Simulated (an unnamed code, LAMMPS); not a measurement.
**Liquid aqueous KCl at 333 K (171 atoms): from LDA to hybrid functionals**

What does exact exchange change in liquid aqueous KCl at 333 K (171 atoms)?

Program: the unnamed code. Level of theory: Kohn-Sham DFT, PBE, PAW (set soft_2), plane waves. Results are calculated unless marked as measured.

Most raw output is cut from this account.

## 1. The starting structure

The cell holds 171 atoms: 53 O, 106 H, 6 K and 6 Cl. Cell: a = 12.480 Å, b = 12.480 Å, c = 12.480 Å, α = 90.0°, β = 90.0°, γ = 90.0°. 53 H2O, 6 K+, 6 Cl- placed at random, at 1.2 g/cm³; overlaps pushed apart, then 10 ps at 433 K with Joung-Cheatham ions (J. Phys. Chem. B 112, 9020 (2008)); SPC/E water (Berendsen, Grigera and Straatsma, J. Phys. Chem. 91, 6269 (1987)). Snapshot after 20 ps at 333 K and fixed volume.

Limits known from the start: The network of contacts between molecules at the start is that of the classical potential that made the cell, and needn't be the one that DFT or experiment would give. The functional has no dispersion term, which matters for the binding between molecules or layers. The density was typed from a rule of thumb and may lie off the real one at this temperature. The Brillouin zone is sampled at Γ only, in a cell whose shortest periodic width is 12 Å.

## 2. The classical run that made the cell

A classical potential supplies the starting structure, since it reaches far longer times than DFT.

This step: classical MD, Joung-Cheatham ions (J. Phys. Chem. B 112, 9020 (2008)); SPC/E water (Berendsen, Grigera and Straatsma, J. Phys. Chem. 91, 6269 (1987)) (LAMMPS 22 Jul 2025 - Update 4).

File in.lmp:

```
# liquid aqueous KCl
units real
atom_style full
boundary p p p
bond_style harmonic
angle_style harmonic
dihedral_style opls
improper_style harmonic
special_bonds lj 0 0 0.5 coul 0 0 0.75
read_data data.lmp
neigh_modify delay 0 every 1 check yes one 4000
comm_modify cutoff 12.0
timestep 0.5
thermo_style custom step time temp pe press density
thermo_modify norm yes
# push overlapping molecules apart
pair_style soft 2.6
pair_coeff * * 0.0
variable a equal ramp(1,60)
fix ad all adapt 1 pair soft a * * v_a
velocity all create 433 734630 mom yes dist gaussian
fix lim all nve/limit 0.03
fix lan all langevin 433 433 50 734631 zero yes
thermo 1000
run 3000 post no
unfix ad
pair_style lj/cut/coul/long 9.0
pair_modify mix arithmetic tail yes
pair_coeff 1 1 0.1553 3.1660   # O
pair_coeff 2 2 0.0000 1.0000   # H
pair_coeff 3 3 0.4297 2.8384   # K
pair_coeff 4 4 0.0128 4.8305   # Cl
kspace_style pppm 1.0e-4
thermo 100
# [... 17 lines left out ...]
compute msd all msd com yes
thermo 5000
fix md all nvt temp 333 333 100
run 20000 post no
print "== T333: mean square displacement over the hold $(c_msd[4]:%.2f) A^2"
unfix md
uncompute msd
write_dump all custom T333.dump id type xs ys zs modify sort id
```

Command:

```sh
> lmp -in in.lmp -log none -nocite
```

The input also reads data.lmp (atoms, bonds and types; not printed here).

## 3. Plane-wave single point

The first run fixes the reference, at a cutoff of 420 eV.

File input.yaml:

```yaml
crystal:
  lattice:
    - [12.48006, 0.0, 0.0]
    - [0.0, 12.48006, 0.0]
    - [0.0, 0.0, 12.48006]
  atoms:
    - { symbol: O, position: [0.09035, 0.59806, 0.19121] }
    - { symbol: H, position: [0.01313, 0.6183, 0.19815] }
    - { symbol: H, position: [0.11061, 0.54901, 0.25124] }
    - { symbol: O, position: [0.3921, 0.9084, 0.13056] }
    - { symbol: H, position: [0.33619, 0.85149, 0.13809] }
    - { symbol: H, position: [0.37931, 0.96577, 0.18502] }
    - { symbol: O, position: [0.93229, 0.86146, 0.13875] }
    - { symbol: H, position: [0.91051, 0.78546, 0.1518] }
    - { symbol: H, position: [0.8929, 0.88996, 0.07505] }
    - { symbol: O, position: [0.33104, 0.36897, 0.25305] }
    - { symbol: H, position: [0.39523, 0.41443, 0.2683] }
    - { symbol: H, position: [0.26512, 0.40616, 0.27932] }
    - { symbol: O, position: [0.00448, 0.93888, 0.35496] }
    - { symbol: H, position: [0.94052, 0.90884, 0.39274] }
    - { symbol: H, position: [0.99376, 0.93333, 0.27574] }
    - { symbol: O, position: [0.24605, 0.62157, 0.66311] }
    - { symbol: H, position: [0.25646, 0.66811, 0.72751] }
    - { symbol: H, position: [0.26198, 0.66371, 0.59685] }
    - { symbol: O, position: [0.95217, 0.67371, 0.4514] }
    - { symbol: H, position: [0.93056, 0.64678, 0.3791] }
    - { symbol: H, position: [0.91954, 0.74581, 0.4639] }
    - { symbol: O, position: [0.76439, 0.48859, 0.34969] }
    - { symbol: H, position: [0.68641, 0.47155, 0.34263] }
    - { symbol: H, position: [0.7844, 0.54478, 0.29619] }
    - { symbol: O, position: [0.08774, 0.27487, 0.97443] }
    - { symbol: H, position: [0.14295, 0.2701, 0.03231] }
    - { symbol: H, position: [0.06588, 0.20105, 0.95223] }
    - { symbol: O, position: [0.03094, 0.55476, 0.97634] }
    - { symbol: H, position: [0.07731, 0.58008, 0.03658] }
    - { symbol: H, position: [0.97221, 0.6078, 0.96374] }
    - { symbol: O, position: [0.32684, 0.18029, 0.82095] }
    - { symbol: H, position: [0.3237, 0.12311, 0.877] }
    [... 133 atom lines left out ...]
    - { symbol: Cl, position: [0.71703, 0.16001, 0.71429] }
    - { symbol: Cl, position: [0.85022, 0.67019, 0.79764] }
    - { symbol: Cl, position: [0.86124, 0.62776, 0.17128] }
    - { symbol: Cl, position: [0.64432, 0.06467, 0.35655] }
    - { symbol: Cl, position: [0.13117, 0.11617, 0.66702] }
    - { symbol: Cl, position: [0.12952, 0.46221, 0.39449] }
kpoints:
  mp_grid: { grid: [1, 1, 1] }
hamiltonian:
  xc: pbe
scf:
  occupations: { method: fixed }
output:
  forces: true
  stress: true
  populations: true
  dos:
    method: { smearing: { sigma: 0.08 } }
    de: 0.1
    projected: { site_lists: { Cl: [Cl], H: [H], K: [K], O: [O] } }
  eigenvalues: true
  write_density: true
  write_potential: true
  volumetric_format: npy
```

Command:

```sh
> dft run input.yaml --threads 11 --pin off --max-ram 102400MiB --backend cuda --events-out ev --progress --plain --runs-dir out
```

The job ended after 2.5 s (1 × NVIDIA H100 80GB HBM3 with 11 threads of AMD EPYC 7R13 (Zen 3), shared host; peak memory 1.3 GiB; 5.8 s of CPU time).

That memory is the host's; the program planned up to 5 GiB on the GPU.

The program notes that the exchange-correlation potential is rough where the density is thin.

Read from the output:

- free energy: -47502.3934 eV
- free energy per atom: -277.7918 eV/atom
- SCF cycles: 9
- pressure: -1.719 GPa
- r.m.s. force component: 0.5331 eV/Å
- longest force: 1.562 eV/Å
- Fermi energy: -1.323 eV
- gap (highest filled to lowest empty level): 3.885 eV
- spilling of the projection: 0.009611

The r.m.s. force component of 0.53 eV/Å and the pressure of -1.7 GPa set the scale for the differences below.

## 4. Functional HSE06

HSE06 mixes in a quarter of exact exchange at short range, which counters self-interaction, at a higher cost.

This step: Kohn-Sham DFT, HSE06, PAW (set soft_2), plane waves (unnamed code).

Edit input.yaml of step 3 so:

```diff
@@ -10,3 +10,3 @@
 hamiltonian:
-  xc: pbe
+  xc: hse06
 scf:
@@ -22,4 +22 @@
   eigenvalues: true
-  write_density: true
-  write_potential: true
-  volumetric_format: npy
```

Elapsed: 21 s, on 1 × NVIDIA H100 80GB HBM3 with 11 threads; peak memory 5.1 GiB.

That memory is the host's; the program planned up to 5.7 GiB on the GPU.

The program notes that the exchange threshold is loose for the stress and the SCF threshold is loose for the stress.

Forces differ from the reference by 344 meV/Å r.m.s., 64 % of their size; the pressure by -1.9 GPa and the gap by +1.8 eV.

Read from the output:

- free energy: -47503.2774 eV
- free energy per atom: -277.7969 eV/atom
- SCF cycles: 15
- pressure: -3.627 GPa
- r.m.s. force component: 0.8164 eV/Å
- longest force: 2.13 eV/Å
- Fermi energy: -2.729 eV
- gap (highest filled to lowest empty level): 5.699 eV
- spilling of the projection: 0.009529

Length of the force by element and coordination:

| element | coordination | atoms | mean length of the force (eV/Å) | spread | least | most |
| --- | --- | --- | --- | --- | --- | --- |
| Cl | all | 6 | 0.344 | 0.122 | 0.248 | 0.592 |
| Cl | 0 | 1 | 0.282 | 0 | 0.282 | 0.282 |
| Cl | 1 | 3 | 0.377 | 0.152 | 0.256 | 0.592 |
| Cl | 2 | 2 | 0.327 | 0.0788 | 0.248 | 0.405 |
| H | all | 106 | 1.55 | 0.314 | 0.536 | 2.13 |
| K | all | 6 | 0.391 | 0.179 | 0.144 | 0.652 |
| K | 6 | 2 | 0.363 | 0.220 | 0.144 | 0.583 |
| K | 7 | 4 | 0.404 | 0.152 | 0.243 | 0.652 |
| O | all | 53 | 1.13 | 0.328 | 0.346 | 1.84 |
| O | 2 | 25 | 1.18 | 0.333 | 0.350 | 1.84 |
| O | 3 | 23 | 1.04 | 0.324 | 0.346 | 1.52 |
| O | 4 | 5 | 1.28 | 0.178 | 1.04 | 1.52 |

Löwdin charges by element and coordination (they lack the spilled electrons, 0.029 e an atom on average):

| element | coordination | atoms | mean charge (e) | spread | least | most |
| --- | --- | --- | --- | --- | --- | --- |
| Cl | all | 6 | -0.580 | 0.0276 | -0.615 | -0.526 |
| Cl | 0 | 1 | -0.568 | 0 | -0.568 | -0.568 |
| Cl | 1 | 3 | -0.567 | 0.0293 | -0.592 | -0.526 |
| Cl | 2 | 2 | -0.604 | 0.0103 | -0.615 | -0.594 |
| H | all | 106 | 0.393 | 0.0134 | 0.354 | 0.419 |
| K | all | 6 | 0.849 | 0.0067 | 0.841 | 0.860 |
| K | 6 | 2 | 0.848 | 0.0016 | 0.846 | 0.850 |
| K | 7 | 4 | 0.850 | 0.0081 | 0.841 | 0.860 |
| O | all | 53 | -0.722 | 0.0246 | -0.775 | -0.671 |
| O | 2 | 25 | -0.706 | 0.0201 | -0.738 | -0.671 |
| O | 3 | 23 | -0.735 | 0.0184 | -0.775 | -0.699 |
| O | 4 | 5 | -0.744 | 0.0154 | -0.759 | -0.722 |

Density of states as counts of states in windows of 1 eV (from the Fermi level), total and the larger projections:

| from (eV) | to (eV) | total | O p | H s | Cl p |
| --- | --- | --- | --- | --- | --- |
| -10 | -9 | 0.0 | 0.0 | 0.0 | 0.0 |
| -9 | -8 | 2.3 | 1.6 | 0.7 | 0.0 |
| -8 | -7 | 52.1 | 35.4 | 15.2 | 0.4 |
| -7 | -6 | 51.1 | 35.3 | 14.6 | 0.2 |
| -6 | -5 | 0.5 | 0.3 | 0.1 | 0.0 |
| -5 | -4 | 18.1 | 14.0 | 1.9 | 0.2 |
| -4 | -3 | 50.5 | 40.2 | 3.7 | 1.3 |
| -3 | -2 | 36.2 | 30.9 | 1.5 | 0.7 |
| -2 | -1 | 77.1 | 68.9 | 0.4 | 6.3 |
| -1 | 0 | 64.4 | 39.0 | 0.3 | 24.4 |
| 0 | 1 | 1.7 | 1.3 | 0.0 | 0.3 |
| 1 | 5 | 0.0 | 0.0 | 0.0 | 0.0 |

The curve was stored every 0.10 eV, coarse against its broadening of 0.08 eV, so these counts are rough.

With fixed occupations the program's Fermi level is the highest filled level; weight inside the gap is the broadening of levels at its edges.

Between -26 and -10 eV lie 154 more states.

The levels nearest the highest filled one (over half full), pooled over k-points and spins:

| level less the highest filled one (eV) | occupation |
| --- | --- |
| -0.45 | 2 |
| -0.348 | 2 |
| -0.222 | 2 |
| -0.130 | 2 |
| -0.0677 | 2 |
| 0 | 2 |
| 5.70 | 0 |
| 6.91 | 0 |
| 6.94 | 0 |
| 7.12 | 0 |
| 7.14 | 0 |
| 7.19 | 0 |

## 5. Functional r2SCAN (500 eV)

The meta-GGA r2SCAN uses the kinetic energy density as well as the density and its gradient. Besides, the cutoff goes from 420 to 500 eV.

This step: Kohn-Sham DFT, r2SCAN, PAW (set soft_2), plane waves (unnamed code).

Edit input.yaml of step 4 so:

```diff
@@ -10,3 +10,3 @@
 hamiltonian:
-  xc: hse06
+  xc: r2scan
 scf:
```

The job ended after 3.3 s (1 × NVIDIA H100 80GB HBM3 with 11 threads; peak memory 1.6 GiB; 7.4 s of CPU time).

That memory is the host's; the program planned up to 5.9 GiB on the GPU.

Forces differ from the reference by 256 meV/Å r.m.s., 48 % of their size; the pressure by -2.0 GPa and the gap by +0.60 eV.

## 6. Functional LDA

LDA has no gradient correction and tends to overbind.

This step: Kohn-Sham DFT, LDA, PAW (set soft_2), plane waves (unnamed code).

Edit input.yaml of step 5 so:

```diff
@@ -10,3 +10,3 @@
 hamiltonian:
-  xc: r2scan
+  xc: lda
 scf:
```

It took 2.2 s on 1 × NVIDIA H100 80GB HBM3 with 11 threads; peak memory 1.2 GiB; 4.9 s of CPU time.

That memory is the host's; the program planned up to 5.1 GiB on the GPU.

Forces differ from the reference by 165 meV/Å r.m.s., 31 % of their size; the pressure by -1.9 GPa and the gap by -0.32 eV.

## 7. Functional HSE06, support functions

HSE06 mixes in a quarter of exact exchange at short range, which counters self-interaction, at a higher cost. Besides, the program derives a nominal cutoff of 464 eV for this run, against the reference's 420 and the basis becomes support functions.

This step: Kohn-Sham DFT, HSE06, PAW (set soft_2), localised support functions (medium) (unnamed code).

input.yaml, the sections that differ from step 6:

```yaml
hamiltonian:
  xc: hse06
scf:
  occupations: { method: fixed }
  eigensolver: { kind: { support_functions: { accuracy: medium } } }
  max_iter: 150
output:
  forces: true
  stress: true
  populations: true
  dos:
    method: { smearing: { sigma: 0.08 } }
    de: 0.1
    projected: { site_lists: { Cl: [Cl], H: [H], K: [K], O: [O] } }
# crystal, kpoints: as in step 6
```

Elapsed: 16 s, on 1 × NVIDIA H100 80GB HBM3 with 11 threads; peak memory 2.2 GiB; 42 s of CPU time.

That memory is the host's; the program planned up to 9.5 GiB on the GPU.

The program notes that the band table was not solved further than the SCF left it and it switched symmetry off.

Keys that differ from the reference: hamiltonian.xc = "hse06", support_functions.accuracy = "medium" and scf.max_iter = 150.

Forces differ from the reference by 355 meV/Å r.m.s., 67 % of their size; the pressure by -2.0 GPa and the gap by +1.8 eV. The two runs also began from different starting densities, which bears on cycles and time. Against plane waves with the same functional the forces differ by 11 meV/Å r.m.s.

## 8. Functional PBE0

PBE0 mixes in a quarter of exact exchange at all ranges.

This step: Kohn-Sham DFT, PBE0, PAW (set soft_2), plane waves (unnamed code).

input.yaml, the sections that differ from step 7:

```yaml
hamiltonian:
  xc: pbe0
scf:
  occupations: { method: fixed }
output:
  forces: true
  stress: true
  populations: true
  dos:
    method: { smearing: { sigma: 0.08 } }
    de: 0.1
    projected: { site_lists: { Cl: [Cl], H: [H], K: [K], O: [O] } }
  eigenvalues: true
# crystal, kpoints: as in step 7
```

The job ended after 21 s (1 × NVIDIA H100 80GB HBM3 with 11 threads; peak memory 5.2 GiB).

That memory is the host's; the program planned up to 5.7 GiB on the GPU.

Forces differ from the reference by 345 meV/Å r.m.s., 65 % of their size; the pressure by -1.9 GPa and the gap by +2.6 eV.

## 9. Functional PBEsol

PBEsol restores the gradient expansion of exchange for slowly varying densities and usually gives shorter bonds in solids than PBE.

This step: Kohn-Sham DFT, PBEsol, PAW (set soft_2), plane waves (unnamed code).

Edit input.yaml of step 8 so:

```diff
@@ -10,3 +10,3 @@
 hamiltonian:
-  xc: pbe0
+  xc: pbesol
 scf:
```

Wall time 2.6 s (1 × NVIDIA H100 80GB HBM3 with 11 threads); peak memory 1.3 GiB; 5.3 s of CPU time.

That memory is the host's; the program planned up to 5 GiB on the GPU.

Forces differ from the reference by 96 meV/Å r.m.s., 18 % of their size; the pressure by -0.67 GPa and the gap by -0.054 eV.

## 10. Functional B3LYP

B3LYP mixes in a fifth of exact exchange at all ranges, with LYP correlation.

This step: Kohn-Sham DFT, B3LYP, PAW (set soft_2), plane waves (unnamed code).

Edit input.yaml of step 9 so:

```diff
@@ -10,3 +10,3 @@
 hamiltonian:
-  xc: pbesol
+  xc: b3lyp
 scf:
```

Run time: 23 s. Hardware: 1 × NVIDIA H100 80GB HBM3 with 11 threads; peak memory 5.2 GiB.

That memory is the host's; the program planned up to 5.7 GiB on the GPU.

Forces differ from the reference by 311 meV/Å r.m.s., 58 % of their size; the pressure by -1.2 GPa and the gap by +2.0 eV.

## 11. A run with a doubtful setting

The input is spoilt on purpose; the run shows how that looks.

This step: Kohn-Sham DFT, HSE06, PAW (set soft_2), localised support functions (low) (unnamed code).

File input.yaml:

```yaml
crystal:
  lattice:
    - [12.48006, 0.0, 0.0]
    - [0.0, 12.48006, 0.0]
    - [0.0, 0.0, 12.48006]
  atoms:
    [... the 171 atom lines of step 3 ...]
kpoints:
  mp_grid: { grid: [2, 1, 1] }
hamiltonian:
  xc: hse06
scf:
  occupations: { method: fixed }
  eigensolver: { kind: { support_functions: { accuracy: low } } }
  max_iter: 60
output:
  forces: true
```

Wall time 0.05 s (11 threads); peak memory 0.045 GiB.

The run ended with an error.

The program's message: “Error: scf.eigensolver.kind.support_functions with hamiltonian.xc: <hybrid> without kpoints.mp_grid.grid: [1, 1, 1] (or any other sampling of one point, a kspacing among them) — on support functions e …”

The fault in the input: a hybrid on a k-mesh with support functions (hamiltonian.xc = "hse06", kpoints.mp_grid.grid = [2, 1, 1] and support_functions.accuracy = "low"). The fix is to run the hybrid at Γ alone.

## 12. Changed: scf.n_extra_bands = 8

Changed here: scf.n_extra_bands = 8.

This step: Kohn-Sham DFT, PBE, PAW (set soft_2), plane waves (unnamed code).

File input.yaml:

```yaml
crystal:
  lattice:
    - [12.48006, 0.0, 0.0]
    - [0.0, 12.48006, 0.0]
    - [0.0, 0.0, 12.48006]
  atoms:
    [... the 171 atom lines of step 3 ...]
kpoints:
  mp_grid: { grid: [1, 1, 1] }
hamiltonian:
  xc: pbe
scf:
  occupations: { method: fixed }
  n_extra_bands: 8
output:
  forces: true
  stress: true
  populations: true
  dos:
    method: { smearing: { sigma: 0.08 } }
    de: 0.1
    projected: { site_lists: { Cl: [Cl], H: [H], K: [K], O: [O] } }
  eigenvalues: true
```

Elapsed: 2.5 s, on 1 × NVIDIA H100 80GB HBM3 with 11 threads; peak memory 1.3 GiB; 4.9 s of CPU time.

That memory is the host's; the program planned up to 4.6 GiB on the GPU.

Forces differ from the reference by 0.018 meV/Å r.m.s., 0.0034 % of their size.

## 13. The ladder side by side

Differences are against the plane-wave reference (Kohn-Sham DFT, PBE, PAW (set soft_2), plane waves), whose r.m.s. force component is 0.533 eV/Å. Energies are set beside the reference only for runs with its functional, potentials and electron count. Times are for 1 × NVIDIA H100 80GB HBM3 with 11 threads of AMD EPYC 7R13 (Zen 3), shared host. The reference's time includes grids, which some other runs skip.

| run | Δ force, r.m.s. (meV/Å) | share of r.m.s. force (%) | Δ energy (meV/atom) | Δ pressure (GPa) | Δ gap (eV) | cycles | time | host memory (GiB) | planned on the GPU (GiB) |
| --- | --- | --- | --- | --- | --- | --- | --- | --- | --- |
| reference | - | - | - | - | - | 9 | 2.5 s | 1.3 | 5 |
| functional HSE06 | 344 | 64.5 | - | -1.91 | 1.81 | 15 | 21 s | 5.1 | 5.7 |
| functional r2SCAN (500 eV) | 256 | 48.0 | - | -2.01 | 0.600 | 9 | 3.3 s | 1.6 | 5.9 |
| functional LDA | 165 | 31.0 | - | -1.86 | -0.316 | 10 | 2.2 s | 1.2 | 5.1 |
| functional HSE06, support functions | 355 | 66.5 | - | -1.97 | 1.81 | 12 | 16 s | 2.2 | 9.5 |
| functional PBE0 | 345 | 64.8 | - | -1.93 | 2.59 | 16 | 21 s | 5.2 | 5.7 |
| functional PBEsol | 96.2 | 18.0 | - | -0.670 | -0.0537 | 9 | 2.6 s | 1.3 | 5 |
| functional B3LYP | 311 | 58.4 | - | -1.22 | 2.04 | 39 | 23 s | 5.2 | 5.7 |
| scf.n_extra_bands = 8 | 0.018 | 0.0034 | 0 | 0 | 0 | 9 | 2.5 s | 1.3 | 4.6 |

(Part 1 of 2 ends here.)

[Logs are printed without paths, hosts, clocks, repeated set-up lines and the standing remarks that a program may print on its own settings, such as how far it seeks lower states.]

[Hosts, paths, dates, database ids (printed as entryN), source tags and the programs' standing remarks are cut or masked in the printed files.]
